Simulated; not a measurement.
## The vacancy V_O in ZnO (P6_3mc) at charge +2

Wanted: the geometry of V_O at charge +2 in ZnO (P6_3mc), and the states that it brings. We take a cell of 72 host atoms with 1 O taken out.

Main program and level: unnamed code; plane-wave PAW DFT, r2SCAN; relaxation and single points of a defect supercell at fixed charge in a uniform background.

## 1. The starting structure

The cell holds 71 atoms: 36 Zn and 35 O. Its edges and angles: a = 9.559 Å, b = 9.559 Å, c = 10.268 Å, α = 90.0°, β = 90.0°, γ = 120.0°. It derives from ZnO (space group P6_3mc). Nearest the centre at fractional (0.556, 0.444, 0.440): Zn30 at 1.94 Å, Zn61 at 1.94 Å, Zn37 at 1.94 Å, Zn33 at 1.95 Å, O28 at 3.16 Å, O59 at 3.16 Å, O35 at 3.16 Å, O32 at 3.16 Å. The cell carries charge +2.

Known beforehand: the electronic dielectric constant, (5.30, 5.30, 5.34), and the static one, (10.07, 10.07, 10.93), from a response run on this crystal (DFPT, PBEsol) at that run's own cell.

The relaxed host is scaled by −1.5 % along all axes; the dielectric constants are those of the unstrained host.

The cell's shortest repeat is 9.6 Å.

## 2. Relaxing the atoms, r2SCAN

Random displacements of about 0.05 Å break the site symmetry at the start, so that the relaxation can reach a distorted minimum if there is one. Forces are taken at one point at (¼, ¼, ¼). The cell holds 2 electrons fewer than the neutral one, with a uniform background that keeps it neutral on the whole.

qp2.relax/input.yaml reads:

```yaml
crystal:
  lattice:
    - [9.55911618, 0.0, 0.0]
    - [-4.77955809, 8.27843745, 0.0]
    - [0.0, 0.0, 10.26805075]
  atoms:
    - { symbol: Zn, position: [0.22222222, 0.11111111, 0.25020876] }
    - { symbol: Zn, position: [0.11111111, 0.22222222, 0.00020876] }
    - { symbol: O, position: [0.22222222, 0.11111111, 0.43994624] }
    - { symbol: O, position: [0.11111111, 0.22222222, 0.18994624] }
    - { symbol: Zn, position: [0.22222222, 0.11111111, 0.75020876] }
    - { symbol: Zn, position: [0.11111111, 0.22222222, 0.50020876] }
    - { symbol: O, position: [0.22222222, 0.11111111, 0.93994624] }
    - { symbol: O, position: [0.11111111, 0.22222222, 0.68994624] }
    - { symbol: Zn, position: [0.22222222, 0.44444444, 0.25020876] }
    - { symbol: Zn, position: [0.11111111, 0.55555556, 0.00020876] }
    - { symbol: O, position: [0.22222222, 0.44444444, 0.43994624] }
    - { symbol: O, position: [0.11111111, 0.55555556, 0.18994624] }
    - { symbol: Zn, position: [0.22222222, 0.44444444, 0.75020876] }
    - { symbol: Zn, position: [0.11111111, 0.55555556, 0.50020876] }
    - { symbol: O, position: [0.22222222, 0.44444444, 0.93994624] }
    - { symbol: O, position: [0.11111111, 0.55555556, 0.68994624] }
    - { symbol: Zn, position: [0.22222222, 0.77777778, 0.25020876] }
    - { symbol: Zn, position: [0.11111111, 0.88888889, 0.00020876] }
    - { symbol: O, position: [0.22222222, 0.77777778, 0.43994624] }
    - { symbol: O, position: [0.11111111, 0.88888889, 0.18994624] }
    - { symbol: Zn, position: [0.22222222, 0.77777778, 0.75020876] }
    - { symbol: Zn, position: [0.11111111, 0.88888889, 0.50020876] }
    - { symbol: O, position: [0.22222222, 0.77777778, 0.93994624] }
    - { symbol: O, position: [0.11111111, 0.88888889, 0.68994624] }
    - { symbol: Zn, position: [0.55555556, 0.11111111, 0.25020876] }
    - { symbol: Zn, position: [0.44444444, 0.22222222, 0.00020876] }
    - { symbol: O, position: [0.55555556, 0.11111111, 0.43994624] }
    - { symbol: O, position: [0.44444444, 0.22222222, 0.18994624] }
    - { symbol: Zn, position: [0.55555556, 0.11111111, 0.75020876] }
    - { symbol: Zn, position: [0.44444444, 0.22222222, 0.50020876] }
    - { symbol: O, position: [0.55555556, 0.11111111, 0.93994624] }
    - { symbol: O, position: [0.44444444, 0.22222222, 0.68994624] }
    - { symbol: Zn, position: [0.55555556, 0.44444444, 0.25020876] }
    - { symbol: Zn, position: [0.44444444, 0.55555556, 0.00020876] }
    - { symbol: O, position: [0.44444444, 0.55555556, 0.18994624] }
    - { symbol: Zn, position: [0.55555556, 0.44444444, 0.75020876] }
    - { symbol: Zn, position: [0.44444444, 0.55555556, 0.50020876] }
    - { symbol: O, position: [0.55555556, 0.44444444, 0.93994624] }
    - { symbol: O, position: [0.44444444, 0.55555556, 0.68994624] }
    - { symbol: Zn, position: [0.55555556, 0.77777778, 0.25020876] }
    - { symbol: Zn, position: [0.44444444, 0.88888889, 0.00020876] }
    - { symbol: O, position: [0.55555556, 0.77777778, 0.43994624] }
    - { symbol: O, position: [0.44444444, 0.88888889, 0.18994624] }
    - { symbol: Zn, position: [0.55555556, 0.77777778, 0.75020876] }
    - { symbol: Zn, position: [0.44444444, 0.88888889, 0.50020876] }
    - { symbol: O, position: [0.55555556, 0.77777778, 0.93994624] }
    - { symbol: O, position: [0.44444444, 0.88888889, 0.68994624] }
    - { symbol: Zn, position: [0.88888889, 0.11111111, 0.25020876] }
    - { symbol: Zn, position: [0.77777778, 0.22222222, 0.00020876] }
    - { symbol: O, position: [0.88888889, 0.11111111, 0.43994624] }
    - { symbol: O, position: [0.77777778, 0.22222222, 0.18994624] }
    - { symbol: Zn, position: [0.88888889, 0.11111111, 0.75020876] }
    - { symbol: Zn, position: [0.77777778, 0.22222222, 0.50020876] }
    - { symbol: O, position: [0.88888889, 0.11111111, 0.93994624] }
    - { symbol: O, position: [0.77777778, 0.22222222, 0.68994624] }
    - { symbol: Zn, position: [0.88888889, 0.44444444, 0.25020876] }
    - { symbol: Zn, position: [0.77777778, 0.55555556, 0.00020876] }
    - { symbol: O, position: [0.88888889, 0.44444444, 0.43994624] }
    - { symbol: O, position: [0.77777778, 0.55555556, 0.18994624] }
    - { symbol: Zn, position: [0.88888889, 0.44444444, 0.75020876] }
    - { symbol: Zn, position: [0.77777778, 0.55555556, 0.50020876] }
    - { symbol: O, position: [0.88888889, 0.44444444, 0.93994624] }
    - { symbol: O, position: [0.77777778, 0.55555556, 0.68994624] }
    - { symbol: Zn, position: [0.88888889, 0.77777778, 0.25020876] }
    - { symbol: Zn, position: [0.77777778, 0.88888889, 0.00020876] }
    - { symbol: O, position: [0.88888889, 0.77777778, 0.43994624] }
    - { symbol: O, position: [0.77777778, 0.88888889, 0.18994624] }
    - { symbol: Zn, position: [0.88888889, 0.77777778, 0.75020876] }
    - { symbol: Zn, position: [0.77777778, 0.88888889, 0.50020876] }
    - { symbol: O, position: [0.88888889, 0.77777778, 0.93994624] }
    - { symbol: O, position: [0.77777778, 0.88888889, 0.68994624] }
  host:
    repeats: [3, 3, 2]
    atoms:
      - { symbol: Zn, position: [0.66666667, 0.33333333, 0.50041752] }
      - { symbol: Zn, position: [0.33333333, 0.66666667, 0.00041752] }
      - { symbol: O, position: [0.66666667, 0.33333333, 0.87989248] }
      - { symbol: O, position: [0.33333333, 0.66666667, 0.37989248] }
total_charge: 2
basis:
  ecutwfc: 500
  xc_grid: 2
hamiltonian:
  xc: r2scan
  pseudopotentials: { kind: paw, paw: { folder: soft_1 } }
kpoints:
  mp_grid: { grid: [1, 1, 1], shift: [0.25, 0.25, 0.25] }
scf:
  occupations: { method: fixed }
  max_iter: 60
output:
  forces: true
  charged_corrections:
    epsilon: [5.3, 5.3, 5.34]
    static_epsilon: [10.07, 10.07, 10.93]
    defect_position: [0.555556, 0.444444, 0.439946]
relax:
  f_tol: 0.02
  max_steps: 80
  random_displacement: { amplitude: 0.05, seed: 4401 }
checkpoint:
  write: "../qp2.relax.run"
  compress: false
  write_wavefunctions: true
  write_every: 100000
```

Launch:

```
$ dft run input.yaml --threads 4 --pin off --max-ram 15073MiB --backend cpu --events-out ev --progress --plain --runs-dir out
```

Numbers of over 12 decimals in the logs are rounded to 6 here.

What it wrote:

```text
[... repeated set-up lines and file paths are left out, and long positions are rounded to six places ...]
Engine: dft, aarch64-unknown-linux-gnu
Pseudopotentials: kind: paw
Pseudopotential: Zn, paw, valence charge 12, recommended cutoff 500 eV (meta_gga), soft_1/Zn.paw
Pseudopotential: O, paw, valence charge 6, recommended cutoff 500 eV (meta_gga), soft_1/O.paw
Functional definition: r2SCAN
  parameter k0 = 0.174
  parameter k1 = 0.065
  parameter a1 = 4.9479
  exchange = r2scan_x(k0 = k0, k1 = k1, a1 = a1)
  correlation = r2scan_c
Crystal: 71 atoms, lattice volume = 812.558 Å³
Basis set: ecut = 500 eV, 20719 PW (Γ), exchange–correlation on 144×144×150 points (8 copies of the dense FFT grid, shifted against one another)
Bands: 391, of which v1, the nominal top of the filled ones, is band 320 counted from 1 (319 counted from 0)
Symmetry: 1 space group operations
k-points: 1
Non-local potential: Zn, projectors of the file, l = 0: 2, l = 1: 2, l = 2: 3, l = 3: 1
Non-local potential: O, projectors of the file, l = 0: 2, l = 1: 2, l = 2: 1
PAW form: soft (Blöchl's): semilocal exchange-correlation on the pseudo side does not see the compensation charge
PAW frozen core: Zn, regenerated for the run's functional (the file was generated under x = pbe(κ = 0.804, μ = 0.219515), c = pbe(β = 0.066725))
PAW frozen core: O, regenerated for the run's functional (the file was generated under x = pbe(κ = 0.804, μ = 0.219515), c = pbe(β = 0.066725))
PAW one-centre angular grid: Zn, 590 points (default); XC on 160 Gauss nodes
PAW one-centre angular grid: O, 302 points (default); XC on 160 Gauss nodes
Initial density: superposition of atomic densities (chi_scale 0.1, normalization cell, long waves kept (reshape's long-wave potential 0.43 eV rms))
Initial wavefunctions: pseudopotential atomic-orbital guess
Functional: x = r2scan, c = r2scan; τ floored in thin density (d = 2e-4 eV/Å³)
SCF iter   1: F=—  HF=-139684.890539 eV  |F-HF|=—  |Δ(HF+E_count)|=         —  Δρ=1.39e-1  dr2=8.30e1  dr2_τ=1.75e0  ethr=3.10e-3  ⟨swp⟩=5.0  Hψ=1427  notcnv=0  defer=69
preconditioner: auto → Resta (q_TF=auto, 2.622 Å⁻¹)  ε∞=5.7  [insulator: Δε(μ)=0.816 eV  Ē_g=15.146 eV  n_scr=236 (ndim 8)  ℏωp=33.0 eV  f_vac=0.000  ε∞_Penn≈5.7]
SCF iter   2: F=—  HF=-139662.159490 eV  |F-HF|=—  |Δ(HF+E_count)|=    2.27e1  Δρ=3.19e-2  dr2=7.06e0  dr2_τ=3.43e-1  ethr=3.10e-3  ⟨swp⟩=3.0  Hψ=718  notcnv=0  defer=69
SCF iter   3: F=—  HF=-139661.136661 eV  |F-HF|=—  |Δ(HF+E_count)|=    1.02e0  Δρ=2.27e-2  dr2=3.45e0  dr2_τ=6.57e-2  ethr=1.10e-3  ⟨swp⟩=2.0  Hψ=714  notcnv=0  defer=69
SCF iter   4: F=—  HF=-139661.193173 eV  |F-HF|=—  |Δ(HF+E_count)|=   5.65e-2  Δρ=9.67e-3  dr2=3.65e-1  dr2_τ=1.27e-2  ethr=5.39e-4  ⟨swp⟩=2.0  Hψ=611  notcnv=0  defer=69
SCF iter   5: F=—  HF=-139661.489727 eV  |F-HF|=—  |Δ(HF+E_count)|=   2.97e-1  Δρ=4.75e-3  dr2=1.78e-1  dr2_τ=5.85e-3  ethr=5.70e-5  ⟨swp⟩=3.0  Hψ=716  notcnv=0  defer=69
SCF iter   6: F=—  HF=-139661.439630 eV  |F-HF|=—  |Δ(HF+E_count)|=   5.01e-2  Δρ=2.15e-3  dr2=2.55e-2  dr2_τ=1.52e-4  ethr=2.78e-5  ⟨swp⟩=3.0  Hψ=625  notcnv=0  defer=69
SCF iter   7: F=—  HF=-139661.440410 eV  |F-HF|=—  |Δ(HF+E_count)|=   7.80e-4  Δρ=7.21e-4  dr2=2.33e-3  dr2_τ=1.54e-4  ethr=3.99e-6  ⟨swp⟩=3.0  Hψ=610  notcnv=0  defer=69
SCF iter   8: F=—  HF=-139661.441095 eV  |F-HF|=—  |Δ(HF+E_count)|=   6.85e-4  Δρ=2.64e-4  dr2=3.68e-4  dr2_τ=2.03e-5  ethr=3.65e-7  ⟨swp⟩=2.0  Hψ=678  notcnv=0  defer=69
SCF iter   9: F=—  HF=-139661.441121 eV  |F-HF|=—  |Δ(HF+E_count)|=   2.60e-5  Δρ=1.30e-4  dr2=1.06e-4  dr2_τ=4.93e-6  ethr=5.75e-8  ⟨swp⟩=2.0  Hψ=644  notcnv=0  defer=69
SCF iter  10: F=—  HF=-139661.441113 eV  |F-HF|=—  |Δ(HF+E_count)|=   7.93e-6  Δρ=4.74e-5  dr2=1.45e-5  dr2_τ=7.73e-7  ethr=1.65e-8  ⟨swp⟩=2.0  Hψ=644  notcnv=0  defer=69
SCF iter  11: F=-139661.441109 eV  HF=-139661.441111 eV  |F-HF|=1.35e-6  |Δ(HF+E_count)|=   2.12e-6  Δρ=2.40e-5  dr2=2.51e-6  dr2_τ=9.57e-8  ethr=1.56e-9  ⟨swp⟩=4.0  Hψ=1176  notcnv=0
SCF 1 converged in 11 iterations: F = -139661.441109 eV  dr2 = 2.51e-6
  greatest PAW one-centre occupation: 0.988 electrons in one spin orbital (limit 2), on the Zn atom at site 60 (counted from 0), in its partial waves of l = 2
relax step   1: F+E_penalty+E_count = -139661.44110936 eV  Δ(F+E_penalty+E_count) = +0.000e0 eV  max|allowed force component| = 1.688e0 eV/Å  Δτ_max = 0.0000 Å  (11 SCF iters, dr2 threshold 1.00e-5 eV, accepted)
[... the SCF cycles and remarks between the steps are left out from here to the last step ...]
relax step   2: F+E_penalty+E_count = -139662.63677656 eV  Δ(F+E_penalty+E_count) = -1.196e0 eV  max|allowed force component| = 1.197e0 eV/Å  Δτ_max = 0.0833 Å  (7 SCF iters, dr2 threshold 1.00e-4 eV, accepted)
relax step   3: F+E_penalty+E_count = -139663.72334015 eV  Δ(F+E_penalty+E_count) = -1.087e0 eV  max|allowed force component| = 5.409e-1 eV/Å  Δτ_max = 0.1933 Å  (7 SCF iters, dr2 threshold 8.95e-5 eV, accepted)
relax step   4: F+E_penalty+E_count = -139663.81634835 eV  Δ(F+E_penalty+E_count) = -9.301e-2 eV  max|allowed force component| = 1.457e-1 eV/Å  Δτ_max = 0.2000 Å  (6 SCF iters, dr2 threshold 5.98e-5 eV, accepted)
relax step   5: F+E_penalty+E_count = -139663.82183608 eV  Δ(F+E_penalty+E_count) = -5.488e-3 eV  max|allowed force component| = 1.390e-1 eV/Å  Δτ_max = 0.0498 Å  (7 SCF iters, dr2 threshold 1.54e-6 eV, accepted)
relax step   6: F+E_penalty+E_count = -139663.82840531 eV  Δ(F+E_penalty+E_count) = -6.569e-3 eV  max|allowed force component| = 8.733e-3 eV/Å  Δτ_max = 0.0198 Å  (7 SCF iters, dr2 threshold 1.40e-6 eV, accepted)
iter 1 solved again at ethr=2.21e-11 eV; its pass at ethr=3.10e-3 eV (dr2=1.41e-7 eV) is discarded
SCF iter   1: F=—  HF=-139663.828405 eV  |F-HF|=—  |Δ(HF+E_count)|=         —  Δρ=3.22e-6  dr2=1.41e-7  dr2_τ=5.10e-9  ethr=2.21e-11  ⟨swp⟩=1.0  Hψ=991  notcnv=0  defer=64
SCF iter   2: F=-139663.828405 eV  HF=-139663.828405 eV  |F-HF|=2.58e-8  |Δ(HF+E_count)|=  1.46e-10  Δρ=1.89e-6  dr2=6.80e-8  dr2_τ=1.02e-9  ethr=1.56e-11  ⟨swp⟩=2.0  Hψ=1250  notcnv=0
SCF 7 converged in 2 iterations: F = -139663.828405 eV  dr2 = 6.80e-8
relax step   7: F+E_penalty+E_count = -139663.82840534 eV  Δ(F+E_penalty+E_count) = -3.117e-8 eV  max|allowed force component| = 8.733e-3 eV/Å  Δτ_max = 0.0000 Å  (2 SCF iters, accepted)
NSCF: frozen V_eff on 1 k-points
the band table was solved once a step of the walk had ended and its energy, with any forces and stress, was formed, with the checks that follow a solve (1505 applications of the Hamiltonian). They found nothing against the state; [...]
iter 1 solved again at ethr=1.06e-11 eV; its pass at ethr=3.10e-3 eV (dr2=6.80e-8 eV) is discarded
SCF iter   1: F=—  HF=-139663.828405 eV  |F-HF|=—  |Δ(HF+E_count)|=         —  Δρ=1.89e-6  dr2=6.80e-8  dr2_τ=1.02e-9  ethr=1.06e-11  ⟨swp⟩=1.0  Hψ=1086  notcnv=0
SCF iter   2: F=-139663.828405 eV  HF=-139663.828405 eV  |F-HF|=1.51e-8  |Δ(HF+E_count)|=  8.15e-10  Δρ=1.29e-6  dr2=3.72e-8  dr2_τ=2.99e-10  ethr=1.06e-11  ⟨swp⟩=3.0  Hψ=994  notcnv=0
SCF 8 converged in 2 iterations: F = -139663.828405 eV  dr2 = 3.72e-8
NSCF: frozen V_eff on 1 k-points
the band table was solved once a step of the walk had ended and its energy, with any forces and stress, was formed, with the checks that follow a solve (1121 applications of the Hamiltonian). They found nothing against the state; [...]
SCF converged after 2 iterations
Free energy (F): -139663.828405 eV
Harris-Foulkes:  -139663.828405 eV  (|F-HF|=1.51e-8)
Internal energy: -139663.828405 eV  (E = F + TS)
E sigma→0 (E₀):  -139663.828405 eV
Fermi energy:    7.369350 eV
--- Per-component energies (eV) ---
  E_band       = 1133.912249
  E_kinetic    = 11203.033242
  E_local      = -79957.622749  (includes V_loc(G=0)·N_el)
  E_nonlocal   = 31746.189816
  E_hartree    = 30307.872321
  E_xc         = -4974.298243
  E_vxc        = -5383.159544  (∫ρ·V_xc dr)
  E_paw        = -74833.450115  (= ΣΔE_a)
  E_vpaw       = -17405.982841  (= ΣTr[D̂ρ^β])
  E_aug_tail   = 0.011851  (compensation charges beyond the density's cutoff)
  E_vtau       = 315.703807  (kinetic-family band-sum trace: ∫τ·v_τ [+ j·A + Jᵃ·Aᵃ] dr)
  E_ewald      = -53147.872383
  E_core_change = -7.692147  (= ΣΔE_core)
  E_smearing   = -0.000000  (= −TS)
  E_closure    = -0.000000  (closes the sum)
  E_deformation_potential = 29.325616  (in the stress; not in F)
  Σ components = -139663.828405   (vs F -139663.828405, Δ=0.00e0)
--- Forces (eV/Å), atoms counted from 1 ---
  atom   1  Zn    -0.00349441    -0.00423861    -0.00795166
  atom   2  Zn    -0.00141307    -0.00083371    -0.00433522
  [... 25 atoms left out ...]
  atom  28  O      0.00051183     0.00210808    -0.00135167
  [... 1 atom left out ...]
  atom  30  Zn     0.00101348     0.00058835     0.00263898
  [... 1 atom left out ...]
  atom  32  O     -0.00102135    -0.00057747    -0.00141522
  atom  33  Zn    -0.00162372     0.00191804    -0.00825380
  [... 1 atom left out ...]
  atom  35  O      0.00384818    -0.00295226    -0.00147222
  [... 1 atom left out ...]
  atom  37  Zn     0.00144413    -0.00112332     0.00356563
  [... 1 atom left out ...]
  atom  39  O      0.00221652    -0.00065101    -0.00206998
  [... 19 atoms left out ...]
  atom  59  O     -0.00281677    -0.00089759    -0.00161935
  [... 1 atom left out ...]
  atom  61  Zn    -0.00223039    -0.00108522     0.00546555
  [... 1 atom left out ...]
  atom  63  O      0.00118149     0.00110521    -0.00413310
  [... 8 atoms left out ...]
  max |Σ_I F_I| component: 9.66e-3 eV/Å
--- Charged-cell corrections in eV (Makov–Payne, q = +2.000 e, ε = [10.070, 10.070, 10.930]) ---
  F (periodic)     = -139663.828405  (uncorrected; the corrections below are reported, never added to it)
  E_corr1          = +0.849995  (monopole, q²α_M/2ε̄L, of the cell on which ε is isotropic)
  F Makov-Payne    = -139662.978410  (F + E_corr1; no measured alignment; for a localised charge, not one spread in a band: unchecked)
  no potential alignment in this run, which stands beside a crystal: run the host's input off dft write-host-input, and read the two finished runs by dft place-levels (neither reads a slab, a wire or a sheet, whose cell leaves a vacuum)
--- Band table (eV) ---
  k-point 0: bands = ["-11.9592", "-11.8529", "-11.8320", "-11.7484", [... 383 left out ...] "18.3112", "18.3819", "18.5143", "18.6342"]
--- Relaxed structure (7 steps of the walk, 7 accepted, 0 SCFs on fresh bases) ---
  F+E_penalty+E_count = -139663.82840534 eV   max|allowed force component| = 8.733e-3 eV/Å
  atoms:
    - { symbol: Zn, position: [0.219111, 0.109158, 0.247378] }
    - { symbol: Zn, position: [0.109183, 0.221310, -0.000233] }
    [... 25 atoms left out ...]
    - { symbol: O, position: [0.443425, 0.219655, 0.193821] }
    [... 1 atom left out ...]
    - { symbol: Zn, position: [0.425454, 0.185047, 0.512162] }
    [... 1 atom left out ...]
    - { symbol: O, position: [0.445765, 0.224116, 0.692079] }
    - { symbol: Zn, position: [0.555670, 0.443659, 0.214742] }
    [... 1 atom left out ...]
    - { symbol: O, position: [0.443735, 0.555738, 0.193821] }
    [... 1 atom left out ...]
    - { symbol: Zn, position: [0.425366, 0.574078, 0.512548] }
    [... 1 atom left out ...]
    - { symbol: O, position: [0.445774, 0.553730, 0.692126] }
    [... 19 atoms left out ...]
    - { symbol: O, position: [0.779716, 0.555845, 0.193917] }
    [... 1 atom left out ...]
    - { symbol: Zn, position: [0.814392, 0.573899, 0.512163] }
    [... 1 atom left out ...]
    - { symbol: O, position: [0.775450, 0.553725, 0.692116] }
    [... 8 atoms left out ...]
```

Elapsed: 4.3 min, on 4 threads of Arm Neoverse V2, shared host; peak memory 2.7 GiB; 17 min of CPU time.

Relaxation path:

| step | energy less that of the first step (eV) | largest force component (eV/Å) |
| --- | --- | --- |
| 1 | 0.0000 | 1.6876 |
| 2 | -1.1957 | 1.1970 |
| 3 | -2.2822 | 0.5409 |
| 4 | -2.3752 | 0.1457 |
| 5 | -2.3807 | 0.1390 |
| 6 | -2.3873 | 0.0087 |
| 7 | -2.3873 | 0.0087 |

The atoms that moved most (Å, from the sites as typed, ahead of the random displacement, the mean shift of all atoms taken out):

| atom | dx | dy | dz | length |
| --- | --- | --- | --- | --- |
| Zn33 | 0.004 | -0.003 | -0.366 | 0.366 |
| Zn37 | -0.272 | 0.157 | 0.125 | 0.338 |
| Zn61 | 0.261 | 0.156 | 0.121 | 0.327 |
| Zn30 | -0.005 | -0.304 | 0.121 | 0.327 |
| O38 | -0.003 | 0.002 | 0.085 | 0.085 |
| Zn36 | 0.004 | -0.002 | 0.082 | 0.082 |
| Zn34 | -0.041 | 0.024 | -0.007 | 0.048 |
| Zn56 | 0.024 | -0.019 | -0.030 | 0.043 |

The largest force component ends at 0.0087 eV/Å, within the tolerance of 0.02 eV/Å. The energy fell by 2.39 eV, counted from the randomly displaced start.

The atoms nearest to the centre after the run:

| atom | distance (Å) |
| --- | --- |
| Zn61 | 2.267 |
| Zn30 | 2.272 |
| Zn37 | 2.276 |
| Zn33 | 2.312 |
| O35 | 3.130 |
| O59 | 3.135 |
| O28 | 3.138 |
| O39 | 3.161 |
| O63 | 3.165 |
| O66 | 3.166 |
| O58 | 3.166 |
| O32 | 3.167 |
| O42 | 3.168 |
| O27 | 3.168 |
| O11 | 3.170 |
| O3 | 3.173 |

(Part 1 of 2 ends here.)

[Logs are printed without paths, hosts, clocks, repeated set-up lines and the standing remarks that a program may print on its own settings, such as how far it seeks lower states.]

[Hosts, paths, dates, database ids (printed as entryN), source tags and the programs' standing remarks are cut or masked in the printed files.]

[A defect's name tells the site on which it was built; relaxed atoms can leave that site.]

[For some hosts the program warned that the k-mesh of the response run may be too coarse for force constants and the static dielectric constant; such warnings are not shown here.]
